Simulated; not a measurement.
# Preparing CaAl2SiO6 (C2) as a host crystal, part 4 of 4

Aim: the runs on the perfect crystal CaAl2SiO6 (C2) that a defect calculation needs first.

Plane-wave PAW DFT, PBEsol; relaxation of the host's cell and atoms; PAW set soft_1 (the session's first sound run).

So far. Step 3 (Dielectric tensors of the host): The principal values of the electronic dielectric tensor are 3.15, 3.19 and 3.29. The principal values of the static dielectric tensor are 8.94, 9.52 and 9.96.

## 7. Defect free supercell relaxed from displaced atoms

This step: plane-wave PAW DFT, PBEsol; relaxation of the defect-free supercell from random displacements, a test of the host's stability; PAW set soft_1.

Contents of pristine.rattled/input.yaml:

```yaml
crystal:
  lattice:
    - [4.8125973616, -4.3113314834, 0.0068615684]
    - [4.8125973616, 4.3113314834, 0.0068615684]
    - [-2.9136820839, 0.0, 10.145623482]
  atoms:
    - { symbol: Ca, position: [0.3118398546, 0.6881601454, 0.0] }
    - { symbol: Ca, position: [0.6880770581, 0.3119229419, 0.25] }
    - { symbol: Al, position: [0.3848771246, 0.1853066669, 0.481190245] }
    - { symbol: Al, position: [0.8146933331, 0.6151228754, 0.018809755] }
    - { symbol: Al, position: [0.9112236237, 0.0887763763, 0.0] }
    - { symbol: Al, position: [0.0898031068, 0.9101968932, 0.25] }
    - { symbol: Si, position: [0.6130533011, 0.8055639368, 0.2664856427] }
    - { symbol: Si, position: [0.1944360632, 0.3869466989, 0.2335143572] }
    - { symbol: O, position: [0.1788532455, 0.0118181965, 0.4316840955] }
    - { symbol: O, position: [0.6437688049, 0.1002924557, 0.0375146412] }
    - { symbol: O, position: [0.3732243045, 0.3429620597, 0.36193747] }
    - { symbol: O, position: [0.9881818035, 0.8211467545, 0.0683159045] }
    - { symbol: O, position: [0.8997075443, 0.3562311951, 0.4624853588] }
    - { symbol: O, position: [0.6570379403, 0.6267756955, 0.13806253] }
    - { symbol: O, position: [0.8049743813, 0.9696755135, 0.3087568071] }
    - { symbol: O, position: [0.3733509694, 0.9048606044, 0.2219174548] }
    - { symbol: O, position: [0.6187650259, 0.6713323669, 0.3821684342] }
    - { symbol: O, position: [0.0303244865, 0.1950256187, 0.191243193] }
    - { symbol: O, position: [0.0951393956, 0.6266490306, 0.2780825452] }
    - { symbol: O, position: [0.3286676331, 0.3812349741, 0.1178315658] }
    - { symbol: Ca, position: [0.3118398546, 0.6881601454, 0.5] }
    - { symbol: Ca, position: [0.6880770581, 0.3119229419, 0.75] }
    - { symbol: Al, position: [0.3848771246, 0.1853066669, 0.981190245] }
    - { symbol: Al, position: [0.8146933331, 0.6151228754, 0.518809755] }
    - { symbol: Al, position: [0.9112236237, 0.0887763763, 0.5] }
    - { symbol: Al, position: [0.0898031068, 0.9101968932, 0.75] }
    - { symbol: Si, position: [0.6130533011, 0.8055639368, 0.7664856428] }
    - { symbol: Si, position: [0.1944360632, 0.3869466989, 0.7335143572] }
    - { symbol: O, position: [0.1788532455, 0.0118181965, 0.9316840955] }
    - { symbol: O, position: [0.6437688049, 0.1002924557, 0.5375146412] }
    - { symbol: O, position: [0.3732243045, 0.3429620597, 0.86193747] }
    - { symbol: O, position: [0.9881818035, 0.8211467545, 0.5683159045] }
    - { symbol: O, position: [0.8997075443, 0.3562311951, 0.9624853588] }
    - { symbol: O, position: [0.6570379403, 0.6267756955, 0.63806253] }
    - { symbol: O, position: [0.8049743813, 0.9696755135, 0.808756807] }
    - { symbol: O, position: [0.3733509694, 0.9048606044, 0.7219174548] }
    - { symbol: O, position: [0.6187650259, 0.6713323669, 0.8821684342] }
    - { symbol: O, position: [0.0303244865, 0.1950256187, 0.691243193] }
    - { symbol: O, position: [0.0951393956, 0.6266490306, 0.7780825452] }
    - { symbol: O, position: [0.3286676331, 0.3812349741, 0.6178315658] }
basis:
  ecutwfc: 420
  xc_grid: 2
hamiltonian:
  xc: pbesol
  pseudopotentials: { kind: paw, paw: { folder: soft_1 }, xc_functional: pbe }
kpoints:
  mp_grid: { grid: [1, 1, 1], shift: [0.25, 0.25, 0.25] }
scf:
  occupations: { method: fermi_dirac, width: 0.01 }
  max_iter: 80
output:
  forces: true
relax:
  f_tol: 0.01
  max_steps: 120
  random_displacement: { amplitude: 0.08, seed: 1380 }
checkpoint:
  write: "../pristine.rattled.run"
  compress: false
  write_wavefunctions: false
  write_every: 100000
```

On the command line:

```console
dft run input.yaml --threads 4 --pin off --max-ram 15073MiB --backend cpu --events-out ev --progress --plain --runs-dir out
```

Numbers of over 12 decimals in the logs are rounded to 6 here.

Output:

```text
[...]
Crystal: 40 atoms, lattice volume = 421.189 Å³
Basis set: ecut = 420 eV, 8233 PW (Γ), exchange–correlation on 90×90×144 points (8 copies of the dense FFT grid, shifted against one another)
Bands: 152, of which v1, the nominal top of the filled ones, is band 112 counted from 1 (111 counted from 0)
Symmetry: 1 space group operations
k-points: 1
[...]
SCF iter   1: F=—  HF=-27395.271214 eV  |F-HF|=—  |Δ(HF+E_count)|=         —  Δρ=9.39e-2  dr2=5.36e1  ethr=3.10e-3  ⟨swp⟩=8.0  Hψ=776  notcnv=0  defer=16
[...]
SCF iter   9: F=-27376.883187 eV  HF=-27376.883187 eV  |F-HF|=1.29e-7  |Δ(HF+E_count)|=   6.27e-6  Δρ=1.99e-5  dr2=1.25e-6  ethr=1.12e-9  ⟨swp⟩=3.0  Hψ=572  notcnv=0
SCF 1 converged in 9 iterations: F = -27376.883187 eV  dr2 = 1.25e-6
[...]
relax step   1: F+E_penalty+E_count = -27376.88318699 eV  Δ(F+E_penalty+E_count) = +0.000e0 eV  max|allowed force component| = 5.660e0 eV/Å  Δτ_max = 0.0000 Å  (9 SCF iters, dr2 threshold 2.50e-6 eV, accepted)
[...]
relax step   2: F+E_penalty+E_count = -27378.56985504 eV  Δ(F+E_penalty+E_count) = -1.687e0 eV  max|allowed force component| = 3.577e0 eV/Å  Δτ_max = 0.0916 Å  (6 SCF iters, dr2 threshold 1.00e-4 eV, accepted)
relax step   3: F+E_penalty+E_count = -27379.49610360 eV  Δ(F+E_penalty+E_count) = -9.262e-1 eV  max|allowed force component| = 1.580e-1 eV/Å  Δτ_max = 0.1052 Å  (6 SCF iters, dr2 threshold 1.00e-4 eV, accepted)
relax step   4: F+E_penalty+E_count = -27379.51471323 eV  Δ(F+E_penalty+E_count) = -1.861e-2 eV  max|allowed force component| = 1.881e-2 eV/Å  Δτ_max = 0.0343 Å  (7 SCF iters, dr2 threshold 1.56e-6 eV, accepted)
SCF iter   1: F=—  HF=-27379.514903 eV  |F-HF|=—  |Δ(HF+E_count)|=         —  Δρ=2.72e-4  dr2=2.46e-4  ethr=2.12e-6  ⟨swp⟩=3.0  Hψ=294  notcnv=0  defer=31
[...]
SCF iter   5: F=-27379.514924 eV  HF=-27379.514924 eV  |F-HF|=4.33e-10  |Δ(HF+E_count)|=   2.48e-8  Δρ=3.85e-6  dr2=5.12e-8  ethr=4.46e-11  ⟨swp⟩=4.0  Hψ=488  notcnv=0
SCF 5 converged in 5 iterations: F = -27379.514924 eV  dr2 = 5.12e-8
relax step   5: F+E_penalty+E_count = -27379.51492388 eV  Δ(F+E_penalty+E_count) = -2.107e-4 eV  max|allowed force component| = 2.617e-3 eV/Å  Δτ_max = 0.0028 Å  (5 SCF iters, accepted)
SCF converged after 5 iterations
Free energy (F): -27379.514924 eV
[...]
Internal energy: -27379.514924 eV  (E = F + TS)
E sigma→0 (E₀):  -27379.514924 eV
Fermi energy:    9.539536 eV
[...]
--- Forces (eV/Å), atoms counted from 1 ---
  atom   1  Ca    -0.00052311    -0.00042794    -0.00040820
  atom   2  Ca     0.00090533     0.00115321    -0.00054968
  atom   3  Al     0.00048784     0.00017588     0.00100073
  atom   4  Al    -0.00056167     0.00095095     0.00066822
  atom   5  Al    -0.00004771     0.00006612     0.00027312
  atom   6  Al    -0.00090165    -0.00130174     0.00039753
  atom   7  Si     0.00067868    -0.00170602    -0.00107684
  atom   8  Si    -0.00087079     0.00058702    -0.00061996
  atom   9  O     -0.00254917    -0.00068369    -0.00140677
  atom  10  O     -0.00158006     0.00063941    -0.00070169
  atom  11  O      0.00158283    -0.00001364    -0.00002480
  atom  12  O      0.00261431    -0.00067580     0.00079102
  atom  13  O     -0.00011554     0.00059189    -0.00000021
  atom  14  O     -0.00197114     0.00033075     0.00072548
  atom  15  O      0.00120660    -0.00108688    -0.00023205
  atom  16  O     -0.00095378     0.00212393     0.00087923
  atom  17  O     -0.00211382     0.00001913    -0.00149414
  atom  18  O     -0.00027318    -0.00185551     0.00119685
  atom  19  O      0.00156924     0.00186247     0.00133288
  atom  20  O      0.00103178    -0.00065441     0.00079309
  atom  21  Ca    -0.00042858     0.00140285    -0.00070640
  atom  22  Ca     0.00013960     0.00107528     0.00128391
  atom  23  Al     0.00175297    -0.00002536    -0.00000330
  atom  24  Al    -0.00068649    -0.00038980     0.00001778
  atom  25  Al     0.00061811     0.00182184     0.00047408
  atom  26  Al     0.00064311    -0.00087655    -0.00009187
  atom  27  Si     0.00031056    -0.00092936    -0.00023876
  atom  28  Si    -0.00090883    -0.00157719     0.00071823
  atom  29  O     -0.00225309    -0.00050064    -0.00089418
  atom  30  O      0.00090302    -0.00021056    -0.00118554
  atom  31  O      0.00134830     0.00019545    -0.00034152
  atom  32  O      0.00100921    -0.00079709     0.00094189
  atom  33  O      0.00040926    -0.00028755     0.00042063
  atom  34  O     -0.00090048    -0.00031331    -0.00058014
  atom  35  O      0.00027818    -0.00130085    -0.00020375
  atom  36  O     -0.00138655     0.00196271    -0.00045420
  atom  37  O     -0.00099570    -0.00045177    -0.00105892
  atom  38  O     -0.00113841    -0.00113669     0.00005957
  atom  39  O      0.00162547     0.00257568    -0.00075426
  atom  40  O      0.00192355    -0.00037371     0.00104603
  max |Σ_I F_I| component: 1.22e-4 eV/Å
--- Relaxed structure (5 steps of the walk, 5 accepted, 0 SCFs on fresh bases) ---
  F+E_penalty+E_count = -27379.51492388 eV   max|allowed force component| = 2.617e-3 eV/Å
  atoms:
    - { symbol: Ca, position: [0.312705, 0.687390, 0.000785] }
    - { symbol: Ca, position: [0.689053, 0.310997, 0.250791] }
    - { symbol: Al, position: [0.385534, 0.184174, 0.482002] }
    - { symbol: Al, position: [0.815894, 0.614520, 0.019546] }
    - { symbol: Al, position: [0.912473, 0.087610, 0.000774] }
    - { symbol: Al, position: [0.090445, 0.909627, 0.250770] }
    - { symbol: Si, position: [0.614243, 0.804872, 0.267096] }
    - { symbol: Si, position: [0.195196, 0.385827, 0.234463] }
    - { symbol: O, position: [0.179525, 0.010674, 0.432581] }
    - { symbol: O, position: [0.644598, 0.098823, 0.037277] }
    - { symbol: O, position: [0.372993, 0.343376, 0.363609] }
    - { symbol: O, position: [0.989379, 0.820550, 0.068967] }
    - { symbol: O, position: [0.901281, 0.355475, 0.464304] }
    - { symbol: O, position: [0.656703, 0.627081, 0.137949] }
    - { symbol: O, position: [0.806138, 0.969016, 0.309154] }
    - { symbol: O, position: [0.374475, 0.904728, 0.223900] }
    - { symbol: O, position: [0.621197, 0.669254, 0.382140] }
    - { symbol: O, position: [0.031047, 0.193933, 0.192403] }
    - { symbol: O, position: [0.095321, 0.625590, 0.277632] }
    - { symbol: O, position: [0.330828, 0.378900, 0.119431] }
    - { symbol: Ca, position: [0.312734, 0.687371, 0.500789] }
    - { symbol: Ca, position: [0.689045, 0.311009, 0.750760] }
    - { symbol: Al, position: [0.385542, 0.184190, 0.982007] }
    - { symbol: Al, position: [0.815900, 0.614530, 0.519564] }
    - { symbol: Al, position: [0.912476, 0.087565, 0.500780] }
    - { symbol: Al, position: [0.090448, 0.909625, 0.750787] }
    - { symbol: Si, position: [0.614243, 0.804893, 0.767104] }
    - { symbol: Si, position: [0.195184, 0.385832, 0.734464] }
    - { symbol: O, position: [0.179530, 0.010686, 0.932592] }
    - { symbol: O, position: [0.644570, 0.098755, 0.537280] }
    - { symbol: O, position: [0.372992, 0.343385, 0.863608] }
    - { symbol: O, position: [0.989408, 0.820545, 0.568975] }
    - { symbol: O, position: [0.901284, 0.355486, 0.964268] }
    - { symbol: O, position: [0.656689, 0.627086, 0.637959] }
    - { symbol: O, position: [0.806149, 0.969025, 0.809148] }
    - { symbol: O, position: [0.374479, 0.904758, 0.723922] }
    - { symbol: O, position: [0.621165, 0.669265, 0.882138] }
    - { symbol: O, position: [0.031053, 0.193925, 0.692414] }
    - { symbol: O, position: [0.095326, 0.625597, 0.777657] }
    - { symbol: O, position: [0.330802, 0.378891, 0.619420] }
```

Run time: 14 s. Hardware: 4 threads of Arm Neoverse V1, shared host; peak memory 0.67 GiB; 53 s of CPU time.

Relaxation path:

```tsv
step	energy less that of the first step (eV)	largest force component (eV/Å)
1	0.0000	5.6595
2	-1.6867	3.5775
3	-2.6129	0.1580
4	-2.6315	0.0188
5	-2.6317	0.0026
```

The atoms that moved most (Å, from the sites as typed, ahead of the random displacement, the mean shift of all atoms taken out):

```tsv
atom	dx	dy	dz	length
O17	0.004	-0.012	-0.008	0.015
O20	-0.004	-0.011	0.008	0.015
O40	-0.004	-0.011	0.008	0.015
O37	0.004	-0.011	-0.008	0.014
O31	-0.002	0.011	0.009	0.014
O14	0.002	0.011	-0.009	0.014
O11	-0.002	0.011	0.009	0.014
O34	0.002	0.011	-0.009	0.014
```

Final coordinates:

```xyz
40
Lattice="4.8126 -4.3113 0.0069 4.8126 4.3113 0.0069 -2.9137 0.0000 10.1456" Properties=species:S:1:pos:R:3 pbc="T T T"
Ca    4.8108    1.6154    0.0148
Ca    4.0821   -1.6299    2.5513
Al    1.3374   -0.8681    4.8941
Al    6.8271   -0.8682    0.2081
Al    4.8107   -3.5563    0.0147
Al    4.0823    3.5318    2.5511
Si    6.0514    0.8219    2.7196
Si    2.1131    0.8219    2.3828
O    -0.3451   -0.7280    4.3901
O     3.4692   -2.3530    0.3833
O     2.3882   -0.1277    3.6940
O     8.5095   -0.7279    0.7121
O     4.6954   -2.3532    4.7193
O     5.7764   -0.1277    1.4084
O     7.6423    0.7022    3.1487
O     5.5039    2.2861    2.2804
O     5.0970    0.2072    3.8859
O     0.5221    0.7023    1.9536
O     2.6605    2.2862    2.8217
O     3.0677    0.2073    1.2166
Ca    3.3540    1.6152    5.0877
Ca    2.6254   -1.6298    7.6238
Al   -0.1194   -0.8681    9.9670
Al    5.3702   -0.8682    5.2811
Al    3.3537   -3.5565    5.0876
Al    2.6254    3.5317    7.6241
Si    4.5946    0.8220    7.7925
Si    0.6562    0.8219    7.4556
O    -1.8018   -0.7279    9.4630
O     2.0119   -2.3532    5.4561
O     0.9314   -0.1276    8.7668
O     7.0528   -0.7280    5.7850
O     3.2388   -2.3531    9.7917
O     4.3195   -0.1276    6.4813
O     6.1856    0.7022    8.2215
O     4.0472    2.2862    7.3534
O     3.6400    0.2074    8.9587
O    -0.9347    0.7022    7.0265
O     1.2037    2.2862    7.8948
O     1.6107    0.2073    6.2893
```

The relaxation ends 66 meV an atom lower than the displaced start, with a largest force component of 0.0026 eV/Å.

## 8. Summary of results

- primitive cell vectors, lengths: 6.461, 6.461, 5.278 Å
- electronic dielectric constant: principal values (3.15, 3.19, 3.29)
- static dielectric constant: principal values (8.94, 9.52, 9.96)
- gap on the k-mesh of the response run (PBEsol): 4.64 eV
- supercell relaxed in its symmetry less the displaced and relaxed one: 0.000 eV
- energy an atom at one point at (¼, ¼, ¼) less that on the dense mesh: 0.002 eV

In words: Step 7: The energy fell by 2.632 eV from the randomly displaced start; against the sites as typed, O17 ends farthest off, by 0.01 Å, once the mean shift is taken out. The displaced cell ends within 0.01 eV of the symmetric one relaxed in its symmetry, so no lower structure shows in this supercell. The k-mesh can miss the band edges, so this gap is an upper bound at this level. All at zero temperature.

[Logs are printed without paths, hosts, clocks, repeated set-up lines and the standing remarks that a program may print on its own settings, such as how far it seeks lower states.]

[Hosts, paths, dates, database ids (printed as entryN), source tags and the programs' standing remarks are cut or masked in the printed files.]

[Runs of the host that timed out are not shown.]

[For some hosts the program warned that the k-mesh of the response run may be too coarse for force constants and the static dielectric constant; such warnings are not always shown.]
